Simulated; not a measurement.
# La2O3 (P-3m1): energy less the reference against strain, fitted and tested on a withheld row

System: La2O3 (P-3m1), 3 O and 2 La in the cell. From the study “La2O3 (P-3m1): modes against uniaxial strain along c”.

Method: DFT LDA, scalar-relativistic, plane waves, PAW; PAW set soft_1. Settings shared by all rows: cutoff 420 eV, 9×9×4 k-mesh. Spin-orbit coupling is left out, which can matter for the heavy elements here. The PAW files were made for PBE; the program adapts parts of them to the functional of the run, but their partial waves stay those of PBE, an approximation that was not tested in this session. Only the zone centre was solved, so an instability at another wavevector cannot show here.

Stress is positive in compression; energies are extrapolated to zero smearing, and E0 is that at rest; the edges not held and the atoms are relaxed in each cell.

Computed values, one withheld:

```csv
strain (%),energy less the reference (meV/atom)
-4,6.900
-3,3.910
-2,1.750
-1,0.432
0,0.000
1,0.464
2,1.816
3,?
4,7.217
```

Choose a law, fit it, and give the withheld energy less the reference (strain = 3 %).

**Law.** Counted from rest, the energy starts with the square of the strain, and a cubic term holds the first anharmonic part. In symbols, E = c2 x² + c3 x³, x in %, with energy less the reference in meV/atom.

**Fit.** Least squares on 7 rows gives c2 = 0.44151 and c3 = 0.0024931.

```csv
strain (%),computed,fit,computed − fit
-4,6.900,6.9046,-0.0046
-3,3.910,3.9063,0.0037
-2,1.750,1.7461,0.0039
-1,0.432,0.4390,-0.0070
1,0.464,0.4440,0.0200
2,1.816,1.7860,0.0300
4,7.217,7.2237,-0.0067
```

The cubic term is positive, so stretching costs more than compression of the same size.

**Prediction.** At strain = 3 % the law predicts 4.0409 meV/atom. The computed value is 4.071 meV/atom, 0.0301 above the prediction. The row lies between fitted rows, so this is an interpolation. The miss is 2.1 times the rms residual of the fit, 0.0144.

Wall times in the study that this comes from, which may hold more runs than are used here (LDA, La2O3, 5 atoms, k-mesh 9×9×4, cutoff 420 eV), all on 8 threads of Arm Neoverse V2, shared host:

| run | runs | wall time |
| --- | --- | --- |
| cell relaxation | 10 | 3.4 to 16 s each |
| DFPT phonons | 9 | 52 to 55 s each |

[Logs are printed without paths, hosts, clocks, repeated set-up lines and the standing remarks that a program may print on its own settings, such as how far it seeks lower states.]

[Hosts, paths, dates, database ids (printed as entryN), source tags and the programs' standing remarks are cut or masked in the printed files.]
